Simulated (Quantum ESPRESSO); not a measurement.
# Angle-resolved view of the (100) face of hcp Be (16-atom slab), part 4 of 6

Aim: the bands that angle-resolved photoemission would see on the (100) face of hcp Be (16-atom slab), and the vacuum level.

Quantum ESPRESSO 7.5; DFT, PBEsol, plane waves, ultrasoft GBRV pseudopotentials, scalar-relativistic.

So far. Step 2 (The crystal that the slab is cut from): The run ends at a pressure of -4.15 GPa.

## (6) Projected DOS and spectra

projwfc.x splits the states by atom and shell, which the spectra need, since each shell has its own cross section.

projwfc.in

```
&projwfc
  prefix = 'pes'
  outdir = './tmp'
  filpdos = 'pes'
  ngauss = 0
  degauss = 0.01102
  DeltaE = 0.05
  Emin = -27.41
  Emax = 14.59
/
```

On the command line:

```sh
OMP_NUM_THREADS=1 mpirun -n 4 projwfc.x -in projwfc.in > projwfc.out
```

The log of the run:

```text
[banner, memory and clock lines left out]
Program PROJWFC v.7.5 starts

          URL

     ./tmp/pes.save/

     IMPORTANT: XC functional enforced from input :
     Exchange-correlation= PBESOL
                           (   1   4  10   8   0   0   0)
     Any further DFT definition will be discarded
     Please, verify this is what you really want

     negative rho (up, down):  1.011E-04 0.000E+00

     Gaussian broadening (read from input): ngauss,degauss=   0    0.011020

     Calling projwave ....
     one sub-group per band group will be used

     linear algebra parallelized on   4 procs

  Problem Sizes
  natomwfc =           80
  nx       =           40
  nbnd     =           45
  nkstot   =           54
  npwx     =         1720
  nkb      =          224

     Atomic states used for projection
     (read from pseudopotential files):

     state #   1: atom   1 (Be ), wfc  1 (l=0 m= 1)
     state #   2: atom   1 (Be ), wfc  2 (l=0 m= 1)
     state #   3: atom   1 (Be ), wfc  3 (l=1 m= 1)
     state #   4: atom   1 (Be ), wfc  3 (l=1 m= 2)
     state #   5: atom   1 (Be ), wfc  3 (l=1 m= 3)
     state #   6: atom   2 (Be ), wfc  1 (l=0 m= 1)
     state #   7: atom   2 (Be ), wfc  2 (l=0 m= 1)
     state #   8: atom   2 (Be ), wfc  3 (l=1 m= 1)
     state #   9: atom   2 (Be ), wfc  3 (l=1 m= 2)
     state #  10: atom   2 (Be ), wfc  3 (l=1 m= 3)
     state #  11: atom   3 (Be ), wfc  1 (l=0 m= 1)
     state #  12: atom   3 (Be ), wfc  2 (l=0 m= 1)
     state #  13: atom   3 (Be ), wfc  3 (l=1 m= 1)
     state #  14: atom   3 (Be ), wfc  3 (l=1 m= 2)
     state #  15: atom   3 (Be ), wfc  3 (l=1 m= 3)
     state #  16: atom   4 (Be ), wfc  1 (l=0 m= 1)
[...]
state #  73: atom  15 (Be ), wfc  3 (l=1 m= 1)
     state #  74: atom  15 (Be ), wfc  3 (l=1 m= 2)
     state #  75: atom  15 (Be ), wfc  3 (l=1 m= 3)
     state #  76: atom  16 (Be ), wfc  1 (l=0 m= 1)
     state #  77: atom  16 (Be ), wfc  2 (l=0 m= 1)
     state #  78: atom  16 (Be ), wfc  3 (l=1 m= 1)
     state #  79: atom  16 (Be ), wfc  3 (l=1 m= 2)
     state #  80: atom  16 (Be ), wfc  3 (l=1 m= 3)

 k =   0.0000000000  0.0000000000  0.0000000000
==== e(   1) =   -96.41658 eV ====
     psi = 0.452*[#  36]+0.452*[#  41]+0.011*[#  26]+0.011*[#  51]+0.009*[#  33]
          +0.009*[#  48]+0.009*[#  31]+0.009*[#  46]+0.007*[#  28]+0.007*[#  53]
          +0.005*[#  32]+0.005*[#  47]+0.002*[#  23]+0.002*[#  38]+0.002*[#  43]
          +0.002*[#  58]+0.001*[#  27]+0.001*[#  52]
    |psi|^2 = 1.000
==== e(   2) =   -96.40658 eV ====
     psi = 0.461*[#  36]+0.461*[#  41]+0.023*[#  26]+0.023*[#  51]+0.006*[#  38]
          +0.006*[#  43]+0.003*[#  31]+0.003*[#  46]+0.002*[#  28]+0.002*[#  53]
          +0.001*[#  37]+0.001*[#  42]+0.001*[#  33]+0.001*[#  48]
    |psi|^2 = 1.000
==== e(   3) =   -96.39087 eV ====
     psi = 0.467*[#  26]+0.467*[#  51]+0.011*[#  36]+0.011*[#  41]+0.004*[#  18]
          +0.004*[#  63]+0.004*[#  33]+0.004*[#  48]+0.003*[#  38]+0.003*[#  43]
          +0.002*[#  22]+0.002*[#  57]+0.002*[#  37]+0.002*[#  42]+0.001*[#  21]
          +0.001*[#  23]+0.001*[#  56]+0.001*[#  58]
    |psi|^2 = 1.000
==== e(   4) =   -96.39051 eV ====
     psi = 0.452*[#  26]+0.452*[#  51]+0.028*[#  36]+0.028*[#  41]+0.005*[#  38]
          +0.005*[#  43]+0.004*[#  18]+0.004*[#  63]+0.004*[#  33]+0.004*[#  48]
          +0.002*[#  22]+0.002*[#  57]+0.001*[#  21]+0.001*[#  56]+0.001*[#  23]

    |psi|^2 = 1.000
==== e(   5) =   -96.35322 eV ====
     psi = 0.486*[#   1]+0.486*[#  76]+0.006*[#  13]+0.006*[#  68]+0.004*[#   7]
          +0.004*[#  72]+0.001*[#   8]+0.001*[#  73]+0.001*[#  12]+0.001*[#  67]

    |psi|^2 = 1.000
==== e(   6) =   -96.35317 eV ====
     psi = 0.486*[#   1]+0.486*[#  76]+0.006*[#  13]+0.006*[#  68]+0.004*[#   7]
          +0.004*[#  72]+0.001*[#   8]+0.001*[#  73]+0.001*[#  12]+0.001*[#  67]

    |psi|^2 = 1.000
==== e(   7) =   -96.32988 eV ====
     psi = 0.477*[#  31]+0.477*[#  46]+0.009*[#  38]+0.009*[#  43]+0.004*[#  26]
          +0.004*[#  51]+0.003*[#  36]+0.003*[#  41]+0.003*[#  23]+0.003*[#  58]
          +0.001*[#  28]+0.001*[#  53]+0.001*[#  32]+0.001*[#  47]
    |psi|^2 = 1.000
==== e(   8) =   -96.32883 eV ====
     psi = 0.472*[#  31]+0.472*[#  46]+0.010*[#  36]+0.010*[#  41]+0.005*[#  37]
          +0.005*[#  42]+0.004*[#  23]+0.004*[#  58]+0.003*[#  26]+0.003*[#  51]
          +0.002*[#  28]+0.002*[#  53]
    |psi|^2 = 1.000
==== e(   9) =   -96.23581 eV ====
     psi = 0.395*[#  21]+0.395*[#  56]+0.047*[#  11]+0.047*[#  66]+0.032*[#  16]
          +0.032*[#  61]+0.004*[#  13]+0.004*[#  68]+0.003*[#  33]+0.003*[#  48]
          +0.003*[#  27]+0.003*[#  28]+0.003*[#  52]+0.003*[#  53]+0.002*[#  26]
          +0.002*[#  51]+0.002*[#   8]+0.002*[#  73]+0.001*[#  32]+0.001*[#  47]
          +0.001*[#  23]+0.001*[#  58]+0.001*[#  12]+0.001*[#  67]
    |psi|^2 = 1.000
==== e(  10) =   -96.23571 eV ====
     psi = 0.395*[#  21]+0.395*[#  56]+0.045*[#  11]+0.045*[#  66]+0.032*[#  16]
          +0.032*[#  61]+0.005*[#  33]+0.005*[#  48]+0.004*[#  13]+0.004*[#  68]
          +0.004*[#  28]+0.004*[#  53]+0.002*[#  26]+0.002*[#  51]+0.002*[#  27]
[...]
|psi|^2 = 1.000
==== e(  11) =   -96.22087 eV ====
     psi = 0.227*[#  11]+0.227*[#  66]+0.169*[#  16]+0.169*[#  61]+0.084*[#  21]
[...]
+0.002*[#  57]+0.001*[#  28]+0.001*[#  53]
    |psi|^2 = 1.000
==== e(  12) =   -96.22084 eV ====
     psi = 0.227*[#  11]+0.227*[#  66]+0.168*[#  16]+0.168*[#  61]+0.085*[#  21]
[...]
+0.002*[#  78]+0.001*[#  28]+0.001*[#  53]
    |psi|^2 = 1.000
==== e(  13) =   -96.20232 eV ====
     psi = 0.281*[#  16]+0.281*[#  61]+0.209*[#  11]+0.209*[#  66]+0.003*[#  12]
[...]
|psi|^2 = 1.000
==== e(  14) =   -96.20224 eV ====
     psi = 0.282*[#  16]+0.282*[#  61]+0.208*[#  11]+0.208*[#  66]+0.003*[#  12]
[...]
|psi|^2 = 1.000
==== e(  15) =   -95.76101 eV ====
     psi = 0.486*[#   6]+0.486*[#  71]+0.004*[#  18]+0.004*[#  63]+0.004*[#   2]
          +0.004*[#  77]+0.003*[#  13]+0.003*[#  68]
    |psi|^2 = 1.000
==== e(  16) =   -95.76093 eV ====
     psi = 0.486*[#   6]+0.486*[#  71]+0.004*[#  18]+0.004*[#  63]+0.003*[#   2]
          +0.003*[#  77]+0.003*[#  13]+0.003*[#  68]
    |psi|^2 = 1.000
[...]
+0.002*[#  31]+0.002*[#  46]+0.001*[#   6]+0.001*[#  71]
[...]
+0.002*[#  68]+0.002*[#  76]
[...]
+0.001*[#  36]+0.001*[#  41]+0.001*[#  61]
[...]
+0.003*[#  47]
[...]
+0.002*[#  78]+0.001*[#  36]+0.001*[#  41]
[...]
+0.001*[#  51]
[...]
+0.005*[#  80]
[...]
+0.001*[#  13]+0.001*[#  68]
[...]
+0.008*[#  45]
[...]
+0.002*[#  47]
[...]
+0.041*[#   5]+0.041*[#  80]+0.009*[#  25]+0.009*[#  60]
[...]
+0.020*[#  65]
[...]
+0.007*[#  53]+0.005*[#  12]+0.005*[#  67]
[...]
+0.005*[#  70]
[...]
+0.007*[#  22]+0.007*[#  57]+0.004*[#  37]+0.004*[#  42]
[...]
+0.002*[#  55]
[...]
+0.001*[#  47]
[...]
+0.003*[#  77]+0.002*[#   8]+0.002*[#  73]
[...]
+0.002*[#  58]+0.002*[#  78]
[...]
+0.008*[#  57]+0.002*[#  38]+0.002*[#  43]
[...]
+0.041*[#  40]+0.041*[#  45]+0.024*[#  25]+0.024*[#  60]
[...]
+0.012*[#  75]
[...]
+0.001*[#  58]+0.001*[#  66]
[...]
+0.001*[#  58]
[...]
+0.001*[#  32]+0.001*[#  47]
[...]
+0.002*[#  42]+0.002*[#  48]
[...]
+0.001*[#  53]+0.001*[#   1]+0.001*[#  76]
[...]
k =   0.0000000000  0.0637603834  0.0000000000
[...]
+0.001*[#  27]+0.001*[#  52]
[...]
+0.001*[#  37]+0.001*[#  42]+0.001*[#  33]+0.001*[#  48]
[...]
+0.001*[#  60]+0.001*[#  23]+0.001*[#  58]
[...]
+0.001*[#  12]+0.001*[#  67]
[...]
+0.001*[#  28]+0.001*[#  53]+0.001*[#  32]+0.001*[#  47]
[...]
+0.002*[#  28]+0.002*[#  53]+0.001*[#  40]+0.001*[#  45]
[...]
+0.001*[#  65]
[...]
+0.001*[#  30]+0.001*[#  55]+0.001*[#  20]+0.001*[#  65]
[...]
+0.002*[#  57]+0.001*[#  28]+0.001*[#  53]
[...]
+0.002*[#  57]+0.001*[#  28]+0.001*[#  53]
[...]
+0.002*[#  11]+0.002*[#  66]+0.001*[#  10]+0.001*[#  75]
[...]
+0.002*[#  46]+0.001*[#   6]+0.001*[#  71]
[...]
+0.002*[#   1]+0.002*[#  76]+0.001*[#  13]+0.001*[#  68]
[...]
+0.002*[#  55]
[...]
+0.001*[#  21]+0.001*[#  56]+0.001*[#  36]+0.001*[#  41]
[...]
+0.001*[#  26]+0.001*[#  51]
[...]
+0.001*[#  48]
[...]
+0.002*[#  33]+0.002*[#  48]+0.001*[#  17]+0.001*[#  62]
[...]
+0.001*[#  53]+0.001*[#  65]
[...]
+0.001*[#  63]
[...]
+0.001*[#  60]+0.001*[#  72]+0.001*[#  30]+0.001*[#  55]
[...]
+0.001*[#  50]
[...]
+0.002*[#  40]+0.002*[#  45]
[...]
+0.002*[#   8]+0.002*[#  73]
[...]
k =   0.0000000000  0.1275207668  0.0000000000
[...]
+0.001*[#  53]+0.001*[#  57]
[...]
+0.001*[#  63]+0.001*[#  57]
[...]
+0.001*[#  28]+0.001*[#  53]
[...]
k =   0.0000000000  0.1912811502  0.0000000000
[...]
+0.015*[#  38]+0.015*[
[... cut ...]
[...]
+0.001*[#  76]
[...]
+0.001*[#  76]
[...]
+0.002*[#  71]
[...]
+0.002*[#   6]+0.002*[#  71]+0.001*[#   8]+0.001*[#  73]
[...]
+0.001*[#  12]+0.001*[#  24]+0.001*[#  59]+0.001*[#  67]
[...]
+0.007*[#  39]+0.007*[#  44]+0.001*[#   7]+0.001*[#  72]
[...]
+0.002*[#   3]+0.002*[#  78]+0.001*[#  22]+0.001*[#  57]
[...]
+0.001*[#  37]+0.001*[#  42]
[...]
+0.004*[#   7]+0.004*[#  72]+0.002*[#  39]+0.002*[#  44]
[...]
+0.004*[#  22]+0.004*[#  57]+0.003*[#  29]+0.003*[#  54]
[...]
+0.005*[#   7]+0.005*[#  72]
[...]
+0.001*[#  38]+0.001*[#  43]+0.001*[#  14]+0.001*[#  69]
[...]
+0.003*[#   9]+0.003*[#  74]
[...]
k =  -0.5000000000  0.0637603834  0.0000000000
[...]
psi = 0.490*[#  36]+0.490*[#  41]+0.008*[#  37]+0.008*[#  42]
[...]
+0.001*[#  33]+0.001*[#  48]
[...]
+0.004*[#  77]
[...]
+0.004*[#  77]
[...]
+0.005*[#  47]+0.003*[#  26]+0.003*[#  51]
[...]
+0.003*[#  64]+0.001*[#   4]+0.001*[#  79]
[...]
+0.003*[#  64]+0.001*[#   4]+0.001*[#  79]
[...]
+0.005*[#  62]+0.003*[#  14]+0.003*[#  69]
[...]
+0.005*[#  62]+0.003*[#  14]+0.003*[#  69]
[...]
+0.004*[#  79]
[...]
+0.004*[#  79]
[...]
+0.001*[#  66]+0.001*[#  70]
[...]
+0.002*[#  26]+0.002*[#  51]
[...]
+0.001*[#  45]+0.001*[#  80]
[...]
|psi|^2 = 0.998
==== e(  24) =    -0.91585 eV ====
     psi = 0.176*[#   4]+0.176*[#  79]+0.058*[#  24]+0.058*[#  59]+0.051*[#   7]
[...]
+0.001*[#   6]+0.001*[#  71]+0.001*[#  35]+0.001*[#  50]
    |psi|^2 = 0.995
==== e(  25) =    -0.69298 eV ====
     psi = 0.224*[#   4]+0.224*[#  79]+0.066*[#  24]+0.066*[#  59]+0.064*[#  13]
[...]
+0.001*[#  71]+0.001*[#   8]+0.001*[#  73]
    |psi|^2 = 0.994
==== e(  26) =    -0.03832 eV ====
     psi = 0.121*[#  29]+0.121*[#  54]+0.076*[#  34]+0.076*[#  49]+0.059*[#  18]
[...]
+0.002*[#  78]+0.001*[#   5]+0.001*[#  80]
    |psi|^2 = 0.998
==== e(  27) =     0.39559 eV ====
     psi = 0.119*[#  39]+0.119*[#  44]+0.109*[#   4]+0.109*[#  79]+0.076*[#  28]
[...]
+0.002*[#  70]
    |psi|^2 = 0.996
==== e(  28) =     0.89638 eV ====
     psi = 0.117*[#   9]+0.117*[#  74]+0.093*[#  34]+0.093*[#  49]+0.062*[#  18]
[...]
|psi|^2 = 0.998
==== e(  29) =     1.45046 eV ====
     psi = 0.125*[#  19]+0.125*[#  64]+0.094*[#   4]+0.094*[#  79]+0.074*[#  24]
[...]
+0.008*[#  32]+0.008*[#  47]+0.007*[#  10]+0.007*[#  75]+0.006*[#  39]
          +0.006*[#  44]+0.006*[#  12]+0.006*[#  67]
    |psi|^2 = 0.997
==== e(  30) =     2.05768 eV ====
     psi = 0.164*[#   9]+0.164*[#  74]+0.084*[#  14]+0.084*[#  69]+0.063*[#  23]
          +0.063*[#  58]+0.046*[#  38]+0.046*[#  43]+0.040*[#  29]+0.040*[#  54]
          +0.030*[#   2]+0.030*[#  77]+0.019*[#  20]+0.019*[#  65]+0.013*[#  37]
          +0.013*[#  42]+0.011*[#   5]+0.011*[#  80]+0.008*[#  17]+0.008*[#  62]
          +0.006*[#  34]+0.006*[#  49]+0.006*[#  25]+0.006*[#  60]+0.004*[#  18]
          +0.004*[#  63]+0.003*[#  40]+0.003*[#  45]+0.002*[#  22]+0.002*[#  57]
          +0.002*[#   3]+0.002*[#  78]
    |psi|^2 = 0.998
==== e(  31) =     2.42131 eV ====
     psi = 0.114*[#  39]+0.114*[#  44]+0.093*[#  24]+0.093*[#  59]+0.080*[#  19]
          +0.080*[#  64]+0.046*[#   4]+0.046*[#  79]+0.042*[#   8]+0.042*[#  73]
          +0.033*[#  35]+0.033*[#  50]+0.027*[#  30]+0.027*[#  55]+0.023*[#  28]
          +0.023*[#  53]+0.020*[#  15]+0.020*[#  70]+0.009*[#  33]+0.009*[#
```

It took 4.1 s on 4 MPI ranks of Arm Neoverse V1, shared host.

This step gave:

| Property | Result |
| --- | --- |
| zero of energy | Fermi level |
| share of occupied states in no projected shell | 0.004 of the occupied states in the window |
| DOS at the Fermi level | 1.939 states/eV/cell |

The DOS has structure finer than the step of the table below, so its rows give means over 0.5 eV, whole bins alone (the curve runs from -12.9 to 3.97 eV). Peaks (eV: height): total -8.03: 2.91, -5.23: 4.09, -3.33: 5.04, -2.33: 4.98, 2.57: 6.62; Be 2p -5.23: 3.29, -4.43: 3.61, -3.93: 3.83, -3.33: 4.34, -2.33: 4.43, 0.27: 2.22, 2.57: 4.77; Be 2s -8.03: 0.853, -7.33: 0.792, -3.33: 0.672, 1.97: 1.87, 2.57: 1.73.

The DOS by E, zero at the Fermi level; means over each step; values in states/eV/cell:

```
E (eV)    total   Be 2p    Be 2s
 -12.0        0       0        0
 -11.5  0.00661  8.8e-4  0.00573
 -11.0    0.382  0.0993    0.283
 -10.5    0.929   0.394    0.534
 -10.0     1.29   0.691    0.601
  -9.5     1.61   0.971    0.634
  -9.0     1.81    1.18    0.633
  -8.5     2.04    1.39    0.649
  -8.0     2.50    1.77    0.728
  -7.5     2.38    1.73    0.642
  -7.0     2.84    2.11    0.726
  -6.5     2.88    2.19    0.680
  -6.0     3.16    2.45    0.699
  -5.5     3.41    2.72    0.681
  -5.0     3.62    2.96    0.646
  -4.5     3.76    3.20    0.546
  -4.0     4.10    3.50    0.577
  -3.5     4.36    3.73    0.610
  -3.0     4.47    3.92    0.530
  -2.5     4.59    4.06    0.499
  -2.0     4.54    4.14    0.372
  -1.5     3.39    3.12    0.251
  -1.0     2.78    2.61    0.152
  -0.5     2.16    1.99    0.161
   0.0     1.99    1.74    0.240
   0.5     2.20    1.95    0.227
   1.0     2.72    2.38    0.321
   1.5     2.89    2.29    0.578
   2.0     4.92    3.38     1.47
   2.5     5.83    4.29     1.44
   3.0     3.96    2.93    0.946
   3.5     4.05    2.96    0.987
```

This run's widths, added to any smearing of the DOS itself: Gaussian 0.1 eV, Lorentzian 0.2 eV plus 0.08 an eV of depth. Table of intensity by binding energy, zero at the Fermi level; values in % of the maximum within 13 eV:

```
binding energy (eV)  21.2 eV  60 eV  1486.7 eV  8047.8 eV
                 -1     3.22   3.15       3.03       2.89
                  0     31.7   35.5       24.7       21.8
                  1     61.5   49.5       31.6       29.2
                  2     95.1   84.8       63.9       59.5
                  3     91.7   95.2       88.9       81.7
                  4     76.2   79.2       91.7       87.3
                  5     65.7   67.7       94.6       93.3
                  6     58.4   63.6       99.0       99.2
                  7     51.0   56.6       97.2       98.8
                  8     42.4   47.2       91.2       94.0
                  9     32.8   36.4       82.2       86.2
                 10     22.0   24.0       67.4       72.5
                 11     9.82   10.3       35.2       39.0
                 12        -   3.66       10.4       11.3
```

Maxima picked by a test of local sharpness, so broad peaks and shoulders can be missing; peaks within 0.45 eV of a curve's cut are left out. Valence peaks, by row:

```
photon energy (eV)  binding energy (eV)  height (% of the maximum within 13 eV)  main shell  its share (%)
              21.2                3.203                                   92.48       Be 2p           75.7
              21.2                2.303                                     100       Be 2p          83.86
              21.2               0.4028                                   51.34       Be 2p          85.07
                60                5.203                                   68.86       Be 2s           68.4
                60                3.253                                     100       Be 2s          60.34
                60                2.603                                   94.82       Be 2p          52.52
                60               0.2028                                    54.3       Be 2p          51.13
              1487                6.853                                   97.48       Be 2s          97.92
              1487                5.803                                     100       Be 2s          97.52
              1487                3.353                                   98.73       Be 2s          96.06
              1487               0.2028                                   37.17       Be 2s          94.83
              8048                6.853                                   99.02       Be 2s          99.58
              8048                5.853                                     100       Be 2s          99.49
              8048                3.353                                   90.78       Be 2s          99.15
              8048               0.2028                                   32.65       Be 2s          98.92
```

Sums over each group's atoms; left-over states aren't shared out by site. Site centres, by row:

```
       group  element  shell  occupied states  centre of occupied part (eV)  centre up to the window's top (eV)
     layer 1       Be     2s           0.4444                        -4.932                              -2.886
     layer 1       Be     2p            1.451                        -3.322                              -1.094
     layer 2       Be     2s           0.4101                        -5.457                              -3.149
     layer 2       Be     2p            1.658                         -3.55                              -1.952
     layer 3       Be     2s           0.3666                         -6.52                              -3.249
     layer 3       Be     2p            1.623                        -4.655                              -2.677
      middle       Be     2s            1.419                        -6.667                               -2.97
      middle       Be     2p            6.571                        -4.619                               -2.58
other layers       Be     2s            3.341                        -6.266                              -3.069
other layers       Be     2p            14.58                        -4.357                              -2.352
```

Recipe: projected DOS times atomic cross section and asymmetry factor (linear light, 54.7° from the polarisation), occupied states only, Fermi edge at 77 K, a Lorentzian width of 0.2 eV growing by 0.08 eV per eV of binding energy, and a resolution of 0.1 eV. Each atom is damped by exp[−depth/(λ cos θ)], θ = 75° from the normal, λ from the universal curve. Curves are cut 10 eV under the photon energy, above any shell that the free atom's threshold puts out of reach, or at the lower edge of the window: 11.2 eV at 21.2 eV, 13 eV at 60 eV, 13 eV at 1486.7 eV and 13 eV at 8047.8 eV. Matrix elements of the solid and inelastic losses aren't modelled, nor non-dipole terms, which matter above 3 keV.

Share of each shell in the spectrum's area (%), by photon energy:

```
shell  21.2 eV  60 eV  1486.7 eV  8047.8 eV
Be 2s     28.0   60.9       97.0       99.4
Be 2p     72.0   39.1        3.0        0.6
```

Cross sections used, in Mb an electron:

```
shell  21.2 eV  60 eV  1486.7 eV  8047.8 eV
Be 2s     0.70   0.15     4.6e-5     2.2e-7
Be 2p     0.45  0.026     3.4e-7    3.2e-10
```

The DOS rests on a finite mesh, so a small value at the Fermi level is uncertain. At the Fermi level the DOS is 1.94 states/eV a cell, and on the broadened curves Be 2p holds 87 % of the total there.

[end of part 4 of 6]

[Logs are printed without paths, hosts, clocks, repeated set-up lines and the standing remarks that a program may print on its own settings, such as how far it seeks lower states.]

[Hosts, paths, dates, database ids (printed as entryN), source tags and the programs' standing remarks are cut or masked in the printed files.]

[Maps of the electrostatic potential energy from the unnamed code leave out the sawtooth potential of an applied field or a dipole correction, so their vacuum need not be flat; work functions include it.]
